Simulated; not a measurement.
# Charge state −1 of Bi_Si in SiC (P6_3mc), part 2 of 2

Wanted: the geometry of Bi_Si at charge −1 in SiC (P6_3mc), and the states that it brings. We take a cell of 108 host atoms with 1 Si taken out and 1 Bi put in.

Plane-wave PAW DFT, r2SCAN; relaxation and single points of a defect supercell at fixed charge in a uniform background.

So far: Starting point; Geometry, r2SCAN.

## (2) Geometry, r2SCAN (continued)

Level of this step: plane-wave PAW DFT, r2SCAN; relaxation of all atoms of a defect supercell at fixed charge in a uniform background; PAW set soft_1.

The steps of the relaxation:

```csv
step,energy less that of the first step (eV),largest force component (eV/Å)
1,0.0000,9.5044
2,-6.2033,1.9831
3,-7.4762,0.1642
4,-7.4786,0.2999
5,-7.4880,0.0230
6,-7.4881,0.0103
```

The atoms that moved most (Å, from the sites as typed, ahead of the random displacement, the mean shift of all atoms taken out):

```csv
atom,dx,dy,dz,length
C104,-0.029,0.014,-0.255,0.257
C107,0.194,0.130,0.093,0.252
C59,-0.018,-0.233,0.090,0.251
C71,-0.191,0.105,0.090,0.236
Si62,-0.061,0.034,-0.074,0.102
Si50,-0.023,-0.033,-0.075,0.085
Si98,0.015,0.034,-0.075,0.084
Si99,0.040,0.019,0.071,0.084
```

The largest force component ends at 0.0103 eV/Å, within the tolerance of 0.02 eV/Å. The energy fell by 7.49 eV, counted from the randomly displaced start.

Neighbours of Bi101 at the end:

```csv
atom,distance (Å)
C71,2.127
C107,2.138
C59,2.139
C104,2.141
Si29,3.121
Si89,3.122
Si5,3.133
Si53,3.137
Si77,3.137
Si65,3.140
Si98,3.154
Si50,3.156
Si63,3.165
Si51,3.171
Si99,3.173
Si62,3.178
```

## (3) Levels and charges at this geometry

Defect states can disperse in a cell of this size, so the energy is taken again at a 2×2×2 shifted mesh, on the relaxed structure. This run also reports how far each state near the gap is spread, and the spin density at the nuclei.

The sampling is now a 2×2×2 shifted mesh.

The input, qm1_M2.point/input.yaml:

```yaml
crystal:
  checkpoint: "../qm1_M2.relax.run"
  host: checkpoint
total_charge: -1
basis:
  ecutwfc: 500
  xc_grid: 2
hamiltonian:
  xc: r2scan
  pseudopotentials: { kind: paw, paw: { folder: soft_1 } }
kpoints:
  mp_grid: { grid: [2, 2, 2], shift: [0.5, 0.5, 0.5] }
magnetization:
  spin_polarized: true
  initial_magnetization: 2
  spin_locking: { lock_magnetization: hard }
scf:
  occupations: { method: fermi_dirac, width: 0.01 }
  max_iter: 80
output:
  forces: true
  eigenvalues: true
  charged_corrections:
    epsilon: [7.09, 7.09, 7.35]
    static_epsilon: [10.43, 10.43, 10.95]
    defect_position: [0.666667, 0.666667, 0.499722]
  eigenstates: { localisation: true }
  populations: true
  efg: {}
checkpoint:
  read: "../qm1_M2.relax.run"
  write: "../qm1_M2.point.run"
  compress: false
  write_wavefunctions: false
  write_every: 100000
```

The run is started by

```bash
$ dft run input.yaml --threads 4 --pin off --max-ram 15073MiB --backend cpu --events-out ev --progress --plain --runs-dir out
```

Numbers of over 12 decimals in the logs are rounded to 6 here.

Output:

```text
[...]
crystal.checkpoint: the structure is that of <dir>, a `relax` run, at its step 6: its result, under r2scan at a charge of -1 e; 108 atoms read, 0 with a starting moment; crystal.structure_sha256 for this input is
Bi: output.efg is read without spin–orbit coupling, which moves field gradients at and beside such atoms by some per cent and up to a factor of two; PAW files take it under magnetization.noncollinear and magnetization.spin_orbit
[...]
Crystal: 108 atoms, lattice volume = 1116.095 Å³
Basis set: ecut = 500 eV, 28399 PW (Γ), exchange–correlation on 144×144×240 points (8 copies of the dense FFT grid, shifted against one another)
Bands: 331, of which v1, the nominal top of the filled ones, is band 222 counted from 1 (221 counted from 0)
Symmetry: 1 space group operations
[...]
k-points: 4 of 8 (time reversal used)
[...]
Stability of the state it starts from, as read at its close in the collinear treatment: not read, because the mixer in use, unlike msr1, does not test its closes by its own steps (another_mixer); its run was given moments
Starting moments: Σ|m| = 2 μB on 108 of 108 sites; this step starts from the density that it was given
[...]
SCF iter  11: F=-59886.709664 eV  HF=-59886.709664 eV  |F-HF|=1.98e-9  |Δ(HF+E_count)|=  5.02e-10  Δρ=5.82e-7 (↑5.82e-7 ↓5.41e-7)  dr2=1.13e-8  dr2_τ=4.77e-11  dr2_m=3.04e-10  M=2.000 μB ∫|m|=2.052 μB  ethr=2.25e-11  ⟨swp⟩=3.0  Hψ=5760  notcnv=0
SCF 1 converged in 11 iterations: F = -59886.709664 eV  dr2 = 1.13e-8
[...]
this state was not tested for a lower state beside it, because the mixer in use, unlike msr1, does not test its closes by its own steps (another_mixer; see scf.mixing.algorithm and scf.lower_state_search)
SCF converged after 11 iterations
Magnetization: 2.0000 μB (223.0000 up, 221.0000 down)
Absolute magnetization: 2.0589 μB (∫|ρ↑−ρ↓|, with the PAW one-centre terms)
[...]
Per-site moments (μB) at R_I (Å): [(0.00294696, 0.775106), (0.00428791, 0.775005), (0.00624089, 0.775230), [... 105 left out ...]
Free energy (F): -59886.709664 eV
[...]
Internal energy: -59886.709664 eV  (E = F + TS)
E sigma→0 (E₀):  -59886.709664 eV
Entropy (-TS):   -0.000000 eV (-0.000 meV/atom)
Fermi energy:    12.341946 (↑ 12.532864, ↓ 10.941433) eV
[...]
--- Forces (eV/Å), atoms counted from 1 ---
  atom   1  Si     0.03867946    -0.01301953     0.05212386
  atom   2  Si    -0.04889523     0.02733379     0.04464476
  [... 26 atoms left out ...]
  atom  29  Si     0.00176675    -0.02852745     0.03507607
  [... 23 atoms left out ...]
  atom  53  Si     0.11534077    -0.14828448     0.11912005
  [... 5 atoms left out ...]
  atom  59  C      0.08179856     0.07432607     0.04241254
  [... 5 atoms left out ...]
  atom  65  Si     0.02758179    -0.01479580     0.06456911
  [... 5 atoms left out ...]
  atom  71  C     -0.10252310     0.12593687    -0.06169725
  [... 5 atoms left out ...]
  atom  77  Si     0.01455686    -0.04332281     0.08512811
  [... 11 atoms left out ...]
  atom  89  Si     0.00202267    -0.00414064     0.04846345
  [... 11 atoms left out ...]
  atom 101  Bi     0.09731460    -0.07861139     0.08974191
  [... 2 atoms left out ...]
  atom 104  C      0.12750986    -0.03136937    -0.10903068
  [... 2 atoms left out ...]
  atom 107  C     -0.03519455    -0.06942563     0.00168254
  [... 1 atom left out ...]
  max |Σ_I F_I| component: 5.67e-2 eV/Å
--- PAW observables at the nuclei: V_zz in 10²¹ V/m², potentials from the cell's mean, atoms counted from 1 ---
  [... 56 lines on atoms farther from the defect left out ...]
  atom  29  Si V_zz =    -1.014233   η = 0.1636   by run symmetry: allowed
            electrostatic potential = -1361.813974 V   contact ρ = 12850.657000 e/Å³   contact ρ_s (e/Å³): all electrons +0.043230, valence +0.041673
  [... 46 lines on atoms farther from the defect left out ...]
  atom  53  Si V_zz =    -1.048638   η = 0.2384   by run symmetry: allowed
[...]
atom  59  C  V_zz =    +2.671978   η = 0.0428   by run symmetry: allowed
[...]
atom  65  Si V_zz =    -1.049490   η = 0.2655   by run symmetry: allowed
[...]
atom  71  C  V_zz =    +2.591668   η = 0.0461   by run symmetry: allowed
[...]
atom  77  Si V_zz =    -1.072933   η = 0.3103   by run symmetry: allowed
[...]
atom  89  Si V_zz =    -0.997370   η = 0.1910   by run symmetry: allowed
[...]
atom 101  Bi V_zz =    +1.199521   η = 0.5430   by run symmetry: allowed
[...]
atom 104  C  V_zz =    +2.885501   η = 0.0170   by run symmetry: allowed
[...]
atom 107  C  V_zz =    +2.697024   η = 0.0391   by run symmetry: allowed
[...]
F Makov-Payne    = n/a  (the rows are of the electrons' constant alone; dft place-levels tells what screens the charge)
[...]
--- Band table (eV; the first three rows and the last of 8) ---
[...]
[... further k-points left out ...]
--- Löwdin populations: 108 sites ---
  site symbol       q [e]    m [muB]
     0     Si      2.9415     0.0135
     1     Si      2.9472     0.0190
  [... 26 atoms left out ...]
    28     Si      2.9654     0.0268
  [... 23 atoms left out ...]
    52     Si      2.9607     0.0242
  [... 5 atoms left out ...]
    58      C      4.9568     0.0370
  [... 5 atoms left out ...]
    64     Si      2.9625     0.0253
  [... 5 atoms left out ...]
    70      C      4.9563     0.0191
  [... 5 atoms left out ...]
    76     Si      2.9632     0.0254
  [... 11 atoms left out ...]
    88     Si      2.9656     0.0267
  [... 11 atoms left out ...]
   100     Bi     13.6399     0.0349
  [... 2 atoms left out ...]
   103      C      4.9459     0.0102
  [... 2 atoms left out ...]
   106      C      4.9564     0.0378
  [... 1 atom left out ...]
  spilling = 0.010580 (of n_electrons = 444.000000)
```

Elapsed: 8.4 min, on 4 threads of Arm Neoverse V1, shared host; peak memory 9.3 GiB; 33 min of CPU time.

In the SCF lines HF is the Harris–Foulkes energy and dr2 the Hartree energy of the density residual, in eV; the loop may stop once dr2 is under the threshold and the program's other checks hold. Hψ counts applications of the Hamiltonian.

Under r2SCAN at a 2×2×2 shifted mesh the largest force component on this structure is 0.18 eV/Å, so it isn't at rest in these settings.

States next to the filling edge at the first k-point, on the run's own zero (eigenstates.tsv). The participation number counts the atoms that a state is spread over, of 108; bands count from 0.

```csv
spin,band,energy (eV),occupation,participation,largest share on,share
down,215,8.899,1.00,68.5,C82,0.03
down,216,9.011,1.00,74.0,C104,0.02
down,217,9.139,1.00,79.1,C79,0.03
down,218,9.153,1.00,75.0,C36,0.03
down,219,9.248,1.00,78.0,C19,0.02
down,220,9.381,1.00,80.4,C72,0.02
down,221,12.446,0.00,96.5,Si51,0.02
down,222,12.499,0.00,100.9,Bi101,0.02
down,223,12.763,0.00,97.2,Bi101,0.02
down,224,12.783,0.00,94.3,Si100,0.02
down,225,13.040,0.00,33.4,Bi101,0.09
up,217,9.123,1.00,79.4,C79,0.02
up,218,9.138,1.00,75.2,C36,0.03
up,219,9.231,1.00,77.5,C19,0.02
up,220,9.367,1.00,80.3,C72,0.02
up,221,12.339,1.00,93.1,Si51,0.02
up,222,12.401,1.00,100.4,Si15,0.02
up,223,12.665,0.00,97.1,Bi101,0.02
up,224,12.688,0.00,92.1,Si100,0.02
up,225,12.968,0.00,42.3,Bi101,0.08
up,226,13.037,0.00,26.1,Bi101,0.11
up,227,13.496,0.00,96.4,C59,0.02
```

Under r2SCAN at the first k-point of a 2×2×2 shifted mesh, the highest filled state is spin up, spread over 100 of 108 atoms, and the lowest empty one, 0.05 eV above it, is spin down, spread over 97 of 108 atoms.

Löwdin populations of the atoms near the centre, and their excess over far atoms of the same element, which can also hold differences between inequivalent host sites (the log counts sites from 0):

```csv
atom,distance from the centre (Å),electrons,excess
Bi101,0.01,13.640,-
C71,2.12,4.956,-0.029
C59,2.14,4.957,-0.029
C107,2.14,4.956,-0.029
C104,2.14,4.946,-0.039
Si89,3.13,2.966,0.013
Si29,3.13,2.965,0.013
Si77,3.13,2.963,0.011
```

The atoms' spheres hold 0.41 of the 2 μB, none over 0.02 μB.

Contact couplings A = (2/3) μ0 ge μB gN μN ρs / (2S h), for each element's most abundant magnetic isotope:

```csv
atom,isotope,distance from the centre (Å),contact spin density (e/Å³),A (MHz)
Bi101,209Bi,0.01,9.19,497.5
C107,13C,2.14,0.367,30.6
C59,13C,2.14,0.362,30.2
C71,13C,2.12,0.243,20.3
C9,13C,5.66,0.184,15.3
C21,13C,5.65,0.169,14.1
C81,13C,5.66,0.168,14.0
C83,13C,3.61,0.168,14.0
C23,13C,3.61,0.168,14.0
C95,13C,3.60,0.162,13.5
```

From the caveats of place-levels on the r2SCAN run of this state at a 2×2×2 shifted mesh, each cut to its opening words:

- charge −1 (2 μB): it parts from the run at its places by a charge that spreads by about 3.9 Å along one vector (1.4 Å or more is wide), by its potential at epsilon [7.09, 7.09, [...]
- charge −1 (2 μB): its alignment with the host at atomic sites is doubtful: the mean over the far sites moves by -0.1421 eV from their farther parts to their nearer, more than [...]
- charge −1 (2 μB): its sublattices stand up to 0.0225 Å off the host's, which by the two runs' forces adds about +0.03 eV to its energy against the host's, and moves the band [...]
- charge −1 (2 μB): its moments are held at its close (magnetization.spin_locking), by a field of 0.062 eV a Bohr magneton, and its energy and levels are of the state that this [...]
- charge −1 (2 μB): flagged: stability check not made

## (4) What came out

```
charge                                                                 : −1
total moment                                                           : 2.00 μB, locked in the input
energy over the lowest state of this charge, uncorrected               : 0.04 eV
energy gained in the first finished relaxation of this state as set up : 7.49 eV, from the randomly displaced start
largest displacement from the ideal sites                              : 0.26 Å
neighbours of Bi101                                                    : C 2.13, C 2.14, C 2.14, C 2.14, Si 3.12, Si 3.12, Si 3.13, Si 3.14, Si 3.14, Si 3.14, Si 3.15, Si 3.16, Si 3.17, Si 3.17 Å
move of Bi101 off its site                                             : 0.01 Å
highest filled state at the first k-point                              : spin up, spread over 100 of 108 atoms
lowest empty state at the first k-point                                : 0.05 eV above it, spin down, spread over 97 of 108 atoms
```

In words: At charge −1 the cell relaxes by 7.49 eV from its start (a figure that depends in part on that start) in its first finished relaxation; after the last one (r2SCAN) atoms stand up to 0.26 Å from the ideal sites; at the first k-point the highest filled state is spread over 100 of 108 atoms and the lowest empty one lies 0.05 eV above it. place-levels (r2SCAN) holds charge −1 at 0 μB (lowest) and 2 μB (0.03 eV over the lowest), and puts (0/−1) at 2.43 eV (with band filling) above the valence top, with a gap of 2.37 eV. Another run of this charge, with another spin or start, lies 0.04 eV lower under r2SCAN at a 2×2×2 shifted mesh, a margin that sampling or further relaxation can turn. The energy fell by 7.488 eV from the randomly displaced start; against the sites as typed, C104 ends farthest off, by 0.26 Å, once the mean shift is taken out. Under r2SCAN the spin or a carrier reads as spread out; as far as it is, those hyperfine couplings shrink as the cell grows and aren't those of a centre alone. Keep in mind: r2SCAN makes the gap too small and tends to spread out bound carriers; spin–orbit coupling, which can matter with heavy atoms, is left out; force components of up to 0.18 eV/Å remain in a run at the final settings.

[Logs are printed without paths, hosts, clocks, repeated set-up lines and the standing remarks that a program may print on its own settings, such as how far it seeks lower states.]

[Hosts, paths, dates, database ids (printed as entryN), source tags and the programs' standing remarks are cut or masked in the printed files.]

[A defect's name tells the site on which it was built; relaxed atoms can leave that site.]

[For some hosts the program warned that the k-mesh of the response run may be too coarse for force constants and the static dielectric constant; such warnings are not shown here.]
